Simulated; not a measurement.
# SnSb (Pm-3m): a soft mode frozen in, part 3 of 3

Which phase does SnSb (Pm-3m) fall into along its unstable mode, and how much energy does it gain?

DFT PBEsol, scalar-relativistic, plane waves, PAW; PAW set soft_1.

So far. Step 5 (Energy along the mode, all amplitudes (two of the runs …): The lowest of the steps tried is at 0.32 Å, 6.57 meV/atom below the parent; the bottom of the well need not coincide with a step. Step 7 (The new phase in its own primitive cell): The largest force component left is 0.41 meV/Å and the pressure is -0.003 GPa, within the tolerances set. The cell now holds 27.26 Å³/atom. The relaxed cell has a, b, c = 7.447, 10.841, 5.403 Å (conventional setting).

## 8. Modes of the new phase, k-mesh 6×6×8

A relaxed structure may still be a saddle point, so its zone-centre modes are computed. No field response is asked, since the mesh shows no gap.

Contents of input.yaml:

```yaml
crystal:
  lattice:
    - [3.72340643, -5.4202714477, 0.0]
    - [3.72340643, 5.4202714477, 0.0]
    - [0.0, 0.0, 5.4025564817]
  atoms:
    - { symbol: Sn, position: [0.9148757109, 0.6271083752, 0.25] }
    - { symbol: Sn, position: [0.0851242891, 0.3728916248, 0.75] }
    - { symbol: Sn, position: [0.3728916248, 0.0851242891, 0.25] }
    - { symbol: Sn, position: [0.6271083752, 0.9148757109, 0.75] }
    - { symbol: Sb, position: [0.5682907001, 0.4317092999, 0.75] }
    - { symbol: Sb, position: [0.8562337636, 0.1437662364, 0.25] }
    - { symbol: Sb, position: [0.1437662364, 0.8562337636, 0.75] }
    - { symbol: Sb, position: [0.4317092999, 0.5682907001, 0.25] }
kpoints:
  mp_grid: { grid: [6, 6, 8] }
hamiltonian:
  xc: pbesol
  pseudopotentials: { kind: paw, paw: { folder: soft_1 }, xc_functional: pbe }
scf:
  occupations: { method: methfessel_paxton, width: 0.2 }
output:
  eigenvalues: true
phonons:
  method: dfpt
```

The run is started by

```bash
$ dft run input.yaml --threads 4 --pin off --max-ram 10240MiB --backend cpu --events-out ev --progress --plain --runs-dir out
```

Numbers of over 12 decimals in the logs are rounded to 6 here.

The program printed:

```text
zone centre: on kpoints.mp_grid the ground state, and the responses unless they are solved on pairs of k-points, stand on 100 of the mesh's 288 k-points, reduced under 2 symmetry operations, with k and −k counted as one. Each operation leaves every solved displacement unchanged or reverses it
[...]
Crystal: 8 atoms, lattice volume = 218.067 Å³
Basis set: ecut = 420 eV, 4249 PW (Γ), exchange–correlation on 90×90×80 points (8 copies of the dense FFT grid, shifted against one another)
Bands: 70, of which v1, the nominal top of the filled ones, is band 58 counted from 1 (57 counted from 0)
Symmetry: 8 space group operations
k-points: 100 of 288 (irreducible under 2 space group operations, time reversal used)
[...]
SCF iter   1: F=—  HF=-49431.664322 eV  |F-HF|=—  |Δ(HF+E_count)|=         —  Δρ=1.18e-2  dr2=3.78e-1  ethr=3.10e-3  ⟨swp⟩=7.2  Hψ=27471  notcnv=0
[...]
SCF iter  12: F=-49431.541337 eV  HF=-49431.541337 eV  |F-HF|=0.00e0  |Δ(HF+E_count)|=    0.00e0  S|Δr|=    0.00e0  Δρ=3.74e-8  dr2=6.32e-12  ethr=1.00e-12  ⟨swp⟩=12.0  Hψ=38480  notcnv=0
SCF 1 converged in 12 iterations: F = -49431.541337 eV  dr2 = 6.32e-12
[...]
DFPT response loops at Γ: preconditioner auto → Kerker (q_TF=auto, 2.456 Å⁻¹) (partly filled bands, converged f_vac=0.000); β = 1.00, the filter's whole step (`scf.mixing.beta` (0.50) is not read by the response loops under this deck's `scf.mixing.preconditioner`; to damp them name `kerker` or `kerker_dos`, under which they read `scf.mixing.beta`, and type it under 1.00, their step now; both keys bind the ground state too); Broyden in place of MSR1
SCF converged after 12 iterations
[...]
Free energy (F): -49431.541337 eV
[...]
Internal energy: -49431.542496 eV  (E = F + TS)
E sigma→0 (E₀):  -49431.541627 eV
Entropy (-TS):   0.001159 eV (0.145 meV/atom)
Fermi energy:    11.088445 eV
[...]
--- Band table (eV; the first three rows and the last of 100) ---
  k-point 0: bands = [... 54 lower, 8.8369, 9.2740, 9.8460, 10.0090, 10.3336, 11.3102, 11.3868, 13.1271, ... 8 higher]
  k-point 1: bands = [... 54 lower, 9.4759, 9.6046, 9.7999, 10.0929, 11.0660, 11.8631, 11.9110, 13.1410, ... 8 higher]
  k-point 2: bands = [... 54 lower, 8.9563, 10.3502, 10.7403, 10.8882, 12.3951, 12.5610, 12.7937, 13.2141, ... 8 higher]
  k-point 99: bands = [... 54 lower, 9.9755, 9.9755, 11.7755, 11.7755, 12.2191, 12.2191, 12.6999, 12.6999, ... 8 higher]
--- Phonons (Γ-DFPT): 9 representative perturbations + reference, on 100 of 288 k-points (Σ response iterations 27) ---
  k mesh reduced under 2 symmetry operations, with k and −k counted as one. Each operation leaves every solved displacement unchanged or reverses it
  ASR residual: 1.745e-4 → 0.000e0 eV/Å²; symmetrization residual: 5.474e-5 eV/Å²
  ASR residual per site (eV/Å²): 1.44e-4 1.44e-4 1.44e-4 1.44e-4 1.74e-4 1.64e-4 1.64e-4 1.74e-4
  Γ frequencies (cm⁻¹): -26.81 0.00 0.00 0.00 21.64 30.94 32.76 41.04 47.37 58.13 65.39 67.12 69.46 77.50 90.55 93.13 97.86 100.86 100.88 102.69 103.91 106.12 106.90 117.17
  non-analytic LO–TO correction: not included (Born effective charges unavailable; polar crystals: no LO–TO splitting at Γ)
```

Run time: 9 min. Hardware: 4 threads of Arm Neoverse V1, shared host; peak memory 4.3 GiB; 35 min of CPU time.

Numbers from this step:

| Quantity | Value |
| --- | --- |
| sum-rule residual before enforcement | 1.74e-4 eV/Å² |
| point group | mmm |
| highest optical mode at the zone centre (no LO-TO term) | 117.2 cm⁻¹ |
| lowest optical zone-centre mode | -26.81 cm⁻¹ |

Patterns of degenerate modes are one choice out of their space. The modes at Γ (shares of kinetic energy by element, %) (negative means imaginary):

| mode | frequency (cm⁻¹) | symmetry | Sn % | Sb % |
| --- | --- | --- | --- | --- |
| 1 | -26.8 | B1g | 22 | 78 |
| 2 | 0.0 | acoustic | 49 | 51 |
| 3 | 0.0 | acoustic | 49 | 51 |
| 4 | 0.0 | acoustic | 49 | 51 |
| 5 | 21.6 | B3u | 64 | 36 |
| 6 | 30.9 | B3g | 43 | 57 |
| 7 | 32.8 | B1g | 53 | 47 |
| 8 | 41.0 | Ag | 60 | 40 |
| 9 | 47.4 | B1u | 16 | 84 |
| 10 | 58.1 | B2u | 27 | 73 |
| 11 | 65.4 | Ag | 58 | 42 |
| 12 | 67.1 | Au | 100 | 0 |
| 13 | 69.5 | B1g | 82 | 18 |
| 14 | 77.5 | B2g | 100 | 0 |
| 15 | 90.5 | B3u | 50 | 50 |
| 16 | 93.1 | B2u | 58 | 42 |
| 17 | 97.9 | B3g | 51 | 49 |
| 18 | 100.9 | not assigned | 43 | 57 |
| 19 | 100.9 | not assigned | 37 | 63 |
| 20 | 102.7 | B3g | 6 | 94 |
| 21 | 103.9 | B2u | 66 | 34 |
| 22 | 106.1 | Ag | 43 | 57 |
| 23 | 106.9 | B1u | 35 | 65 |
| 24 | 117.2 | Ag | 39 | 61 |

Displacements in mode 1 (-26.8 cm⁻¹), the largest set to 1:
```
Sn1 -0.40 -0.25  0.00
Sn2  0.40  0.25  0.00
Sn3 -0.40  0.25  0.00
Sn4  0.40 -0.25  0.00
Sb5  0.74  0.00  0.00
Sb6 -1.00  0.00  0.00
Sb7  1.00  0.00  0.00
Sb8 -0.74  0.00  0.00
```

Displacements in mode 15 (90.5 cm⁻¹), the largest set to 1:
```
Sn1 -0.88  0.02  0.00
Sn2 -0.88  0.02  0.00
Sn3 -0.88 -0.02  0.00
Sn4 -0.88 -0.02  0.00
Sb5  0.72  0.00  0.00
Sb6  1.00  0.00  0.00
Sb7  1.00  0.00  0.00
Sb8  0.72  0.00  0.00
```

Before it was imposed, the acoustic sum rule was missed by 1.7e-4 eV/Å². Small misses are needed for a sound result but don't prove that mesh and cutoff are converged. The lowest optical mode is imaginary, 26.8i cm⁻¹, so the energy falls along it.

## 9. The phases reached

The phases reached along the modes that were followed are set side by side.

Energies are those of the first relaxation, on the mesh of the frozen mode; space group, volume and gap are those of the last relaxation. Phases, by row:

| mode frozen in | space group | energy from parent (meV/atom) | volume (Å³/atom) | gap on mesh (eV) | lowest zone-centre optical mode (cm⁻¹) | largest shift (Å) |
| --- | --- | --- | --- | --- | --- | --- |
| parent | Pm-3m | 0 | 26.17 | 0 | – | – |
| q = (0, -0.5, -0.5), 52i cm⁻¹ | P4/nmm | -55.06 | 27.54 | 0 | 50.9 | 0.471 |
| q = (0.25, 0.25, -0.5), 26i cm⁻¹ | Cmcm | -14.88 | 27.26 | 0 | -26.8 | 0.615 |

## 10. What came out

| Item | Value |
| --- | --- |
| unstable mode of the parent | q = (0.25, 0.25, -0.5), 26i cm⁻¹ |
| depth at the lowest point sampled | 6.57 meV/atom |
| largest atomic shift at that point | 0.32 Å |
| space group reached (within 0.01 Å) | Cmcm |
| energy gained over the parent (first relaxation, on the mesh of the frozen mode) | 14.9 meV/atom |
| volume per atom, phase reached | 27.3 Å³ |
| lowest optical zone-centre mode, phase reached | -26.8 cm⁻¹ |
| highest optical mode at the zone centre (no LO-TO term), phase reached | 117 cm⁻¹ |

**Reading.** Along this mode the structure falls into Cmcm, 14.9 meV/atom below the parent. At the parent's cell the well is 6.574 meV/atom deep on the steps tried, with its lowest point at a shift of 0.32 Å. Relaxing atoms and cell changes the gain by +8.31 meV/atom against the lowest step (energies at zero smearing). The new phase still has an imaginary mode at the zone centre of its cell, so it is a saddle point on the way to a lower structure. Of the 2 patterns followed to their end from this parent, this one ends 40.2 meV/atom above the lowest, P4/nmm. Each path keeps the symmetry of its pattern, so a lower phase may lie along a pattern not tried. With no gap, or one that is small against the smearing, the frequencies hang on the k mesh and the smearing, most of all near Kohn anomalies. The phonon runs are without spin polarisation, although the cell has an odd electron count. Spin-orbit coupling is left out, which can matter for the heavy elements here. The PAW files were made for PBE and serve the other functionals too. A phonon run warned that its eigensolver left some bands unconverged in a pass.

[Logs are printed without paths, hosts, clocks, repeated set-up lines and the standing remarks that a program may print on its own settings, such as how far it seeks lower states.]

[Hosts, paths, dates, database ids (printed as entryN), source tags and the programs' standing remarks are cut or masked in the printed files.]
